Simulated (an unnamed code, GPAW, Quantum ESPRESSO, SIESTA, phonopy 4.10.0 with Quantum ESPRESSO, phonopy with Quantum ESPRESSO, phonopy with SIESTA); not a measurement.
# Hf (Hafnium): phonons from several programs

Aim: the phonons of Hf (Hafnium) from the forces of several programs and bases.

Calculated with Quantum ESPRESSO 7.5; DFT LDA, plane waves, GBRV ultrasoft pseudopotentials (first level).

**1. Starting point**

It takes space group P6_3/mmc (No. 194, hexagonal). The conventional cell has a = 3.197 Å, b = 3.197 Å, c = 5.058 Å, α = 90.00°, β = 90.00°, γ = 120.00°. Nearest to Hf lie 12 Hf at 3.13 to 3.20 Å.

**2. A first look**

A cheap run with smearing and empty bands tells whether the crystal has a gap, which sets the smearing width and the k meshes later on.

This step: DFT LDA, scalar-relativistic, plane waves, PAW; PAW set soft_1 (unnamed code).

input.yaml

```yaml
crystal:
  lattice:
    - [3.1967, 0.0, 0.0]
    - [-1.59835, 2.7684234083, 0.0]
    - [0.0, 0.0, 5.0578]
  atoms:
    - { symbol: Hf, position: [0.3333333333, 0.6666666667, 0.25] }
    - { symbol: Hf, position: [0.6666666667, 0.3333333333, 0.75] }
kpoints:
  mp_grid: { grid: [6, 6, 4] }
hamiltonian:
  xc: lda
  pseudopotentials: { kind: paw, paw: { folder: soft_1 }, xc_functional: pbe }
scf:
  occupations: { method: gaussian, width: 0.1 }
output:
  forces: true
  stress: true
  eigenvalues: true
```

Started as:

```console
$ dft run input.yaml --threads 4 --pin off --max-ram 9216MiB --backend cpu --events-out ev --progress --plain --runs-dir out
```

Numbers of over 12 decimals in the logs are rounded to 6 here.

What it wrote:

```text
Engine: dft, aarch64-unknown-linux-gnu
Pseudopotentials: kind: paw
Pseudopotential: Hf, paw, valence charge 26, recommended cutoff 420 eV (normal), soft_1/Hf.paw
Functional definition: SPW92
  exchange = slater_x
  correlation = pw_c
Crystal: 2 atoms, lattice volume = 44.761 Å³
Basis set: ecut = 420 eV, 881 PW (Γ)
Bands: 32, of which v1, the nominal top of the filled ones, is band 26 counted from 1 (25 counted from 0)
Symmetry: 24 space group operations
Space group: P63/mmc (ITA 194), of the structure as read, at distance tolerance 3.6e-5 Å
k-points: 21 of 144
Non-local potential: Hf, projectors of the file, l = 0: 3, l = 1: 2, l = 2: 2, l = 3: 3
PAW form: soft (Blöchl's): semilocal exchange-correlation on the pseudo side does not see the compensation charge
PAW frozen core: Hf, regenerated for the run's functional, and the local potential with it (the file was generated under x = pbe(κ = 0.804, μ = 0.219515), c = pbe(β = 0.066725))
[...]
E_core_change = 4.914176  (= ΣΔE_core)
  E_smearing   = -0.017433  (= −TS)
  E_closure    = 0.000000  (closes the sum)
  Σ components = -30954.885466   (vs F -30954.885466, Δ=0.00e0)
--- Forces (eV/Å), atoms counted from 1 ---
  atom   1  Hf     0.00000000    -0.00000000    -0.00000000
  atom   2  Hf     0.00000000     0.00000000     0.00000000
  max |Σ_I F_I| component: 0.00e0 eV/Å
--- Stress (GPa, compression-positive) ---
       -7.783665       0.000000      -0.000000
        0.000000      -7.783665      -0.000000
       -0.000000      -0.000000      -7.289229
  P = ⅓ Tr σ = -7.6189 GPa (-76.189 kbar)
--- Band table (eV; the first three rows and the last of 21) ---
  k-point 0: bands = [... 22 lower, 10.4604, 14.0921, 18.5756, 18.9186, 18.9186, 19.1983, 19.7286, 19.7286, ... 2 higher]
  k-point 1: bands = [... 22 lower, 11.0229, 13.7481, 17.9587, 18.7151, 18.7151, 18.7491, 19.3333, 19.3333, ... 2 higher]
  k-point 2: bands = [... 22 lower, 12.4394, 12.4394, 17.9502, 17.9502, 18.8023, 18.8023, 18.8023, 18.8023, ... 2 higher]
  k-point 20: bands = [... 22 lower, 16.0220, 16.0220, 16.3813, 16.3813, 17.6544, 17.6544, 20.2606, 20.2606, ... 2 higher]
[key lines of the parts left out:]
SCF converged after 8 iterations
Free energy (F): -30954.885466 eV
Fermi energy:    17.870130 eV
```

Elapsed: 0.59 s, on 4 threads of Arm Neoverse V2, shared host; peak memory 0.3 GiB; 1.7 s of CPU time.

Worked out from the results:

| Quantity | Value |
| --- | --- |
| pressure | -7.619 GPa |
| volume per atom | 22.38 Å³ |
| gap on the k-mesh | 0 eV |

No gap opens on this mesh, so smearing is kept; the start stands at -7.6 GPa.

**3. The level's own cell, Quantum ESPRESSO LDA**

A level has its own equilibrium cell, which is sought here; levels that aren't relaxed below take the first one's cell. Plane waves with GBRV ultrasoft potentials: the basis doesn't move with the atoms and converges with the cutoff.

This step: DFT LDA, plane waves, GBRV ultrasoft pseudopotentials (Quantum ESPRESSO 7.5).

relax.py

```python
import os
import numpy as np
from ase.io import read, write
from ase.calculators.espresso import Espresso, EspressoProfile
from ase.constraints import FixSymmetry
from ase.optimize import BFGS
from ase.filters import FrechetCellFilter

def calculator(label):
    return Espresso(profile=EspressoProfile(command='mpirun -n 4 pw.x -nk 4', pseudo_dir=os.path.abspath('pseudo')), directory=label,
                    pseudopotentials={'Hf': 'Hf.upf'}, kpts=(16, 16, 8),
                    input_data=dict(ecutwfc=54.0, ecutrho=324.0, occupations='smearing', smearing='fd', degauss=0.00735, conv_thr=1e-10,
                                    mixing_beta=0.7, electron_maxstep=200, tprnfor=True, tstress=True, disk_io='none'))

atoms = read('POSCAR')
atoms.set_constraint(FixSymmetry(atoms, symprec=1e-3))
atoms.calc = calculator('relax')
opt = BFGS(FrechetCellFilter(atoms), trajectory='relax.traj')
if not opt.run(fmax=0.002, steps=80):
    raise RuntimeError('relaxation not converged')
print('cell', atoms.cell.cellpar().round(4), 'volume per atom', round(atoms.get_volume() / len(atoms), 4))
```

POSCAR

```
Hf
 1.0000000000000000
     3.1966999999999999    0.0000000000000000    0.0000000000000000
    -1.5983499999999999    2.7684234082999999    0.0000000000000000
     0.0000000000000000    0.0000000000000000    5.0578000000000003
 Hf 
   2
Direct
  0.3333333333000000  0.6666666667000000  0.2500000000000000
  0.6666666667000000  0.3333333333000000  0.7500000000000000
```

Started as:

```console
$ python relax.py
```

What it wrote:

```text
[clock times left out]
Step          Energy          fmax
BFGS:    0    -4315.123242        1.017097
BFGS:    1    -4315.159664        0.693251
BFGS:    2    -4315.191241        0.064054
BFGS:    3    -4315.191347        0.022177
BFGS:    4    -4315.191360        0.017835
BFGS:    5    -4315.191387        0.001576
cell [  3.1237   3.1237   4.9535  90.      90.     120.    ] volume per atom 20.9287
```

The steps of the relaxation:

```tsv
step	energy less that of the first step (eV)	volume (Å³)
1	0.0000	44.76
2	-0.0364	43.81
3	-0.0680	41.76
4	-0.0681	41.86
5	-0.0681	41.86
6	-0.0681	41.86
```

```tsv
conventional cell, symmetrised	before	after	change
a (Å)	3.197	3.124	-2.3 %
b (Å)	3.197	3.124	-2.3 %
c (Å)	5.058	4.953	-2.1 %
volume (Å³/atom)	22.38	20.93	-6.5 %
```

Final coordinates:

```
CELL_PARAMETERS angstrom
3.12367 0.00000 0.00000
-1.56184 2.70518 0.00000
0.00000 0.00000 4.95347
ATOMIC_POSITIONS crystal
Hf 0.33333 0.66667 0.25000
Hf 0.66667 0.33333 0.75000
```

Worked out from the results:

| Property | Result |
| --- | --- |
| volume per atom | 20.93 Å³ |

The cutoff is raised for this step, since the stress converges more slowly than the forces and a low one would shrink the cell.

**4. Forces on displaced supercells, Quantum ESPRESSO LDA (own cell)**

Moving one atom of a 2×2×2 supercell by 0.02 Å and reading all forces gives a row of force constants; symmetry keeps the number of cells small.

forces.py

```python
import os
import numpy as np
from ase.io import read, write
from ase.calculators.espresso import Espresso, EspressoProfile
from glob import glob

def calculator(label):
    return Espresso(profile=EspressoProfile(command='mpirun -n 4 pw.x -nk 4', pseudo_dir=os.path.abspath('pseudo')), directory=label,
                    pseudopotentials={'Hf': 'Hf.upf'}, kpts=(7, 7, 4),
                    input_data=dict(ecutwfc=40.0, ecutrho=240.0, occupations='smearing', smearing='fd', degauss=0.00735, conv_thr=1e-10,
                                    mixing_beta=0.7, electron_maxstep=200, tprnfor=True, tstress=False, disk_io='none'))

forces = []
for name in sorted(glob('POSCAR-*')):
    atoms = read(name, format='vasp')
    atoms.calc = calculator(name.replace('POSCAR', 'disp'))
    forces.append(atoms.get_forces())
    print(name, 'energy', round(atoms.get_potential_energy(), 6), 'eV  largest force', round(float(abs(forces[-1]).max()), 5), 'eV/A', flush=True)
np.save('forces.npy', np.array(forces))
```

POSCAR

```
Hf
 1.0000000000000000
     3.1236728012063932    0.0000000000000000    0.0000000000000000
    -1.5618364006031968    2.7051799989552348    0.0000000000000000
     0.0000000000000000    0.0000000000000000    4.9534748999999998
 Hf 
   2
Direct
  0.3333333333333334  0.6666666666666667  0.2500000000000000
  0.6666666666666665  0.3333333333333334  0.7500000000000000
```

displace.py

```python
import phonopy
from phonopy.interface.calculator import read_crystal_structure, write_supercells_with_displacements

cell, info = read_crystal_structure('POSCAR', interface_mode='vasp')
ph = phonopy.Phonopy(cell, supercell_matrix=[2, 2, 2], primitive_matrix='P')
ph.generate_displacements(distance=0.02)
write_supercells_with_displacements('vasp', ph.supercell, ph.supercells_with_displacements)
ph.save('phonopy_disp.yaml')
print(len(ph.supercells_with_displacements), 'displaced supercells of', len(ph.supercell), 'atoms')
```

Started as:

```console
$ python displace.py
$ python forces.py
```

What it wrote:

```text
POSCAR-001 energy -34521.236951 eV  largest force 0.1393 eV/A
```

The largest force component is 0.14 eV/Å. The forces are taken at 40 Ry, well under the cutoff of the relaxation, so they carry a larger basis error.

**5. From forces to phonons, Quantum ESPRESSO LDA (own cell)**

Forces over shifts give the constants, symmetry fills in the rest, and the drift of the forces is removed so that the acoustic modes vanish at Γ. Only wavevectors that fit the supercell are exact.

phonons.py

```python
import numpy as np
import phonopy

ph = phonopy.load('phonopy_disp.yaml', produce_fc=False, is_nac=False)
f = np.load('forces.npy')
ph.forces = f - f.mean(axis=1, keepdims=True)
ph.produce_force_constants()
ph.symmetrize_force_constants()
ph.run_mesh([2, 2, 2], is_gamma_center=True)
for q, w, x in zip(ph.mesh.qpoints, ph.mesh.weights, ph.mesh.frequencies):
    print('q', np.round(q, 4), 'weight', w, 'THz', np.round(x, 3))
ph.run_mesh([15, 15, 15], is_gamma_center=True)
ph.run_thermal_properties(temperatures=[100, 300], cutoff_frequency=0.05)
for t, F, S, C in zip(*ph.thermal_properties.thermal_properties):
    print(f'T {t:.0f} K  F {F:.3f} kJ/mol  S {S:.3f} J/K/mol  Cv {C:.3f} J/K/mol')
```

Started as:

```console
$ python phonons.py
```

What it wrote:

```text
q [0. 0. 0.] weight 1 THz [-0.     0.     0.     2.145  2.145  3.429]
q [-0.5  0.   0. ] weight 3 THz [1.84  2.062 3.605 3.764 3.986 4.166]
q [ 0.   0.  -0.5] weight 1 THz [1.496 1.496 1.496 1.496 3.282 3.282]
q [-0.5  0.  -0.5] weight 3 THz [2.91  2.91  3.013 3.013 4.556 4.556]
T 100 K  F 2.121 kJ/mol  S 37.913 J/K/mol  Cv 41.456 J/K/mol
T 300 K  F -11.335 kJ/mol  S 88.732 J/K/mol  Cv 48.821 J/K/mol
```

Numbers from this step:

```
share of modes beyond 3i cm⁻¹ on the dense interpolated mesh       : 0
lowest frequency on the path                                       : 0 cm⁻¹
highest optical zone-centre mode (no LO-TO term)                   : 114.4 cm⁻¹
lowest optical zone-centre mode                                    : 71.54 cm⁻¹
lowest mode on the q mesh (acoustic ones at the zone centre apart) : 49.91 cm⁻¹
```

No LO-TO term; unit eigenvectors of the mass-weighted matrix. Modes at Γ:

```tsv
mode	frequency (cm⁻¹)
1	0.0
2	0.0
3	0.0
4	71.5
5	71.5
6	114.4
```

Displacements in mode 5 (71.5 cm⁻¹), the largest set to 1:
```
Hf1 -0.96 -1.00  0.00
Hf2  0.96  1.00  0.00
```

Displacements in mode 6 (114.4 cm⁻¹), the largest set to 1:
```
Hf1  0.00  0.00  1.00
Hf2  0.00  0.00 -1.00
```

Frequencies (cm⁻¹) at each irreducible wavevector; negative means imaginary. Frequencies by wavevector:

```tsv
q (fractions)	star	mode 1	mode 2	mode 3	mode 4	mode 5	mode 6
0 0 0	1	0	0	0	71.54	71.54	114.4
-0.5 0 0	3	61.39	68.79	120.2	125.6	133	138.9
0 0 -0.5	1	49.91	49.91	49.91	49.91	109.5	109.5
-0.5 0 -0.5	3	97.07	97.07	100.5	100.5	152	152
```

Phonopy, no LO-TO term. The phonon branches at the labelled points (cm⁻¹):

```tsv
point	branch 1	branch 2	branch 3	branch 4	branch 5	branch 6
Γ	0	0	0	72	72	114
halfway	43	44	89	99	114	122
M	61	69	120	126	133	139
halfway	81	81	120	123	129	139
K	103	104	104	123	123	141
halfway	53	59	90	112	119	122
Γ	0	0	0	72	72	114
halfway	27	27	66	66	68	118
A	50	50	50	50	110	110
halfway	77	77	82	82	131	131
L	97	97	100	100	152	152
halfway	93	93	111	111	152	152
H	94	94	119	119	152	152
halfway	80	80	90	90	136	136
A	50	50	50	50	110	110
jump to L	97	97	100	100	152	152
halfway	74	86	114	115	138	149
M	61	69	120	126	133	139
jump to H	94	94	119	119	152	152
halfway	98	98	107	134	139	139
K	103	104	104	123	123	141
```

The phonon branches as a text plot (rows in cm⁻¹):

```
    150 |                                *********       **  *
    144 |            *                  *         *      * *  *
    138 |      ****** **               *           *      * *  **
    131 |     * ***    **             *             *      ** **
    125 |    **********  *                           *     ***  *
    118 | ***  *** *  *******  ***  **        **           **
    112 |*    *     * **  *  **   **        **  **    *** *  *
    106 |   **       *  * *       *        *      *      *    ***
     99 |  * *      * *  * *             **                   **
     93 |   *              **           ** ******* *     *   *
     86 |  *       *   *    *    *     *          *      **
     80 | *            ** *           **           **
     74 |** *    **     *    **                     **    **
     67 |      ***       * *   **    *               *     **
     61 |  *   **        *      **  *                       *
     54 |     *             *     **                  **
     48 |    *            *       **                    *
     42 |                 **
     35 |   *              *   * *
     29 | **                *
     22 |                       *
     16 |**                  * *
     10 |*                   *
      3 |                     *
         Γ      M    K        Γ   A       L    H       A|L M|H  K
```

The lowest mode on the 2×2×2 mesh, acoustic ones at Γ apart, lies at 50 cm⁻¹.

**6. Relaxing the cell, GPAW LDA**

A level has its own equilibrium cell, which is sought here; levels that aren't relaxed below take the first one's cell. Plane waves don't move with the atoms and converge with the cutoff; the PAW setups add fixed atomic parts.

This step: DFT LDA, scalar-relativistic, plane waves, GPAW PAW setups (GPAW 26.7.0).

relax.py

```python
import os
import numpy as np
from ase.io import read, write
from gpaw import GPAW, PW, FermiDirac
from ase.constraints import FixSymmetry
from ase.optimize import BFGS
from ase.filters import FrechetCellFilter

def calculator(label):
    return GPAW(mode=PW(650), xc='LDA', kpts={'size': (16, 16, 8), 'gamma': True}, occupations=FermiDirac(0.1),
                convergence={'forces': 1e-4, 'density': 1e-7}, maxiter=200, txt=label + '.txt')

atoms = read('POSCAR')
atoms.set_constraint(FixSymmetry(atoms, symprec=1e-3))
atoms.calc = calculator('relax')
opt = BFGS(FrechetCellFilter(atoms), trajectory='relax.traj')
if not opt.run(fmax=0.002, steps=80):
    raise RuntimeError('relaxation not converged')
print('cell', atoms.cell.cellpar().round(4), 'volume per atom', round(atoms.get_volume() / len(atoms), 4))
```

POSCAR is that of step 4.

Started as:

```console
$ mpirun -n 4 gpaw python relax.py
```

What it wrote:

```text
[clock times left out]
Step          Energy          fmax
BFGS:    0      -16.690753        0.015406
BFGS:    1      -16.690760        0.010360
BFGS:    2      -16.690765        0.000442
cell [  3.1228   3.1228   4.9518  90.      90.     120.    ] volume per atom 20.9105
cell [  3.1228   3.1228   4.9518  90.      90.     120.    ] volume per atom 20.9105
cell [  3.1228   3.1228   4.9518  90.      90.     120.    ] volume per atom 20.9105
cell [  3.1228   3.1228   4.9518  90.      90.     120.    ] volume per atom 20.9105
```

Little changed from the start: no atom moved by 0.005 Å and no cell edge by 0.1 %.

Numbers from this step:

- volume per atom: 20.91 Å³

Its volume is 0.1 % below that of the first level. The cutoff is raised for this step, since the stress converges more slowly than the forces and a low one would shrink the cell.

**7. Forces on displaced supercells, GPAW LDA (own cell)**

forces.py

```python
import os
import numpy as np
from ase.io import read, write
from gpaw import GPAW, PW, FermiDirac
from glob import glob
from ase.parallel import parprint, world

def calculator(label):
    return GPAW(mode=PW(600), xc='LDA', kpts={'size': (7, 7, 4), 'gamma': True}, occupations=FermiDirac(0.1),
                convergence={'forces': 1e-4, 'density': 1e-7}, maxiter=200, txt=label + '.txt')

forces = []
for name in sorted(glob('POSCAR-*')):
    atoms = read(name, format='vasp')
    atoms.calc = calculator(name.replace('POSCAR', 'disp'))
    forces.append(atoms.get_forces())
    parprint(name, 'energy', round(atoms.get_potential_energy(), 6), 'eV  largest force', round(float(abs(forces[-1]).max()), 5), 'eV/A', flush=True)
if world.rank == 0:
    np.save('forces.npy', np.array(forces))
```

POSCAR

```
Hf
 1.0000000000000000
     3.1228294045697753    0.0000000000000000    0.0000000000000000
    -1.5614147022848874    2.7044495960424584    0.0000000000000000
     0.0000000000000000    0.0000000000000000    4.9518474000000001
 Hf 
   2
Direct
  0.3333333333333333  0.6666666666666666  0.2500000000000000
  0.6666666666666665  0.3333333333333333  0.7500000000000000
```

displace.py is that of step 4.

Started as:

```console
$ python displace.py
$ mpirun -n 4 gpaw python forces.py
```

What it wrote:

```text

```

The run was cut off at its time limit.

The time allotted to this level ran out, so this level gives no phonons.

**8. The level's own cell, SIESTA LDA DZP**

A level has its own equilibrium cell, which is sought here; levels that aren't relaxed below take the first one's cell. Strictly confined atomic orbitals (DZP) keep the basis small; forces then carry an error of the basis and a ripple from the real-space grid.

This step: DFT LDA, numerical atomic orbitals (DZP), PseudoDojo norm-conserving pseudopotentials converted to PSML (SIESTA 5.4.2).

relax.py

```python
import os
import numpy as np
from ase.io import read, write
from ase.units import Rydberg
from ase.calculators.siesta import Siesta
from ase.calculators.siesta.parameters import Species
from ase.constraints import FixSymmetry
from ase.optimize import BFGS
from ase.filters import FrechetCellFilter

def calculator(label):
    return Siesta(label='siesta', directory=label, command='mpirun -n 4 siesta < PREFIX.fdf > PREFIX.out', xc='PW92', basis_set='DZP',
                  energy_shift=0.005 * Rydberg, mesh_cutoff=800 * Rydberg, spin='non-polarized', pseudo_path=os.path.abspath('pseudo'), symlink_pseudos=True,
                  species=[Species(symbol=e, basis_set='DZP', pseudopotential=e + '.psml') for e in ['Hf']],
                  fdf_arguments={'kgrid.MonkhorstPack': ['16 0 0 0.0', '0 16 0 0.0', '0 0 8 0.0'], 'SCF.DM.Tolerance': 1e-6, 'MaxSCFIterations': 200, 'SCF.MustConverge': True,
                                 'ElectronicTemperature': '0.1 eV', 'SCF.Mixer.Weight': 0.2, 'SCF.Mixer.History': 8, 'Diag.ParallelOverK': True,
                                 'Grid.CellSampling': ['0.5 0.5 0.0', '0.5 0.0 0.5', '0.0 0.5 0.5']})

atoms = read('POSCAR')
atoms.set_constraint(FixSymmetry(atoms, symprec=1e-3))
atoms.calc = calculator('relax')
opt = BFGS(FrechetCellFilter(atoms), trajectory='relax.traj')
if not opt.run(fmax=0.002, steps=80):
    raise RuntimeError('relaxation not converged')
print('cell', atoms.cell.cellpar().round(4), 'volume per atom', round(atoms.get_volume() / len(atoms), 4))
```

POSCAR

```
Hf
 1.0000000000000000
     3.1236728012063932    0.0000000000000000    0.0000000000000000
    -1.5618364006031968    2.7051799989552348    0.0000000000000000
     0.0000000000000000    0.0000000000000000    4.9534748999999998
 Hf 
   2
Direct
  0.3333333333333334  0.6666666666666667  0.2500000000000000
  0.6666666666666665  0.3333333333333334  0.7500000000000000
```

Started as:

```console
$ python relax.py
```

What it wrote:

```text
[clock times left out]
Step          Energy          fmax
BFGS:    0    -3071.233361        0.277359
BFGS:    1    -3071.235450        0.180654
BFGS:    2    -3071.236870        0.009429
BFGS:    3    -3071.236873        0.009102
BFGS:    4    -3071.236882        0.001256
cell [  3.1113   3.1113   4.9234  90.      90.     120.    ] volume per atom 20.6378
```

Hardware: 4 MPI ranks.

Relaxation path:

```tsv
step	energy less that of the first step (eV)	volume (Å³)
1	0.0000	41.86
2	-0.0021	41.64
3	-0.0035	41.27
4	-0.0035	41.27
5	-0.0035	41.28
```

```tsv
conventional cell, symmetrised	before	after	change
a (Å)	3.124	3.111	-0.4 %
b (Å)	3.124	3.111	-0.4 %
c (Å)	4.953	4.923	-0.6 %
volume (Å³/atom)	20.93	20.64	-1.4 %
```

Final coordinates:

```cif
data_structure
_symmetry_space_group_name_H-M 'P 1'
_symmetry_Int_Tables_number 1
_cell_length_a 3.1113
_cell_length_b 3.1113
_cell_length_c 4.9234
_cell_angle_alpha 90.000
_cell_angle_beta 90.000
_cell_angle_gamma 120.000
_cell_volume 41.28
loop_
_atom_site_label
_atom_site_type_symbol
_atom_site_fract_x
_atom_site_fract_y
_atom_site_fract_z
_atom_site_occupancy
Hf1 Hf 0.33333 0.66667 0.25000 1
Hf2 Hf 0.66667 0.33333 0.75000 1
```

Numbers from this step:

| Item | Value |
| --- | --- |
| volume per atom | 20.64 Å³ |

Its volume is 1.4 % below that of the first level.

(Part 1 of 2 ends here.)

[Host names and launcher messages were left out of these logs when they were recorded.]

[Logs are printed without paths, hosts, clocks, repeated set-up lines and the standing remarks that a program may print on its own settings, such as how far it seeks lower states.]

[Hosts, paths, dates, database ids (printed as entryN), source tags and the programs' standing remarks are cut or masked in the printed files.]
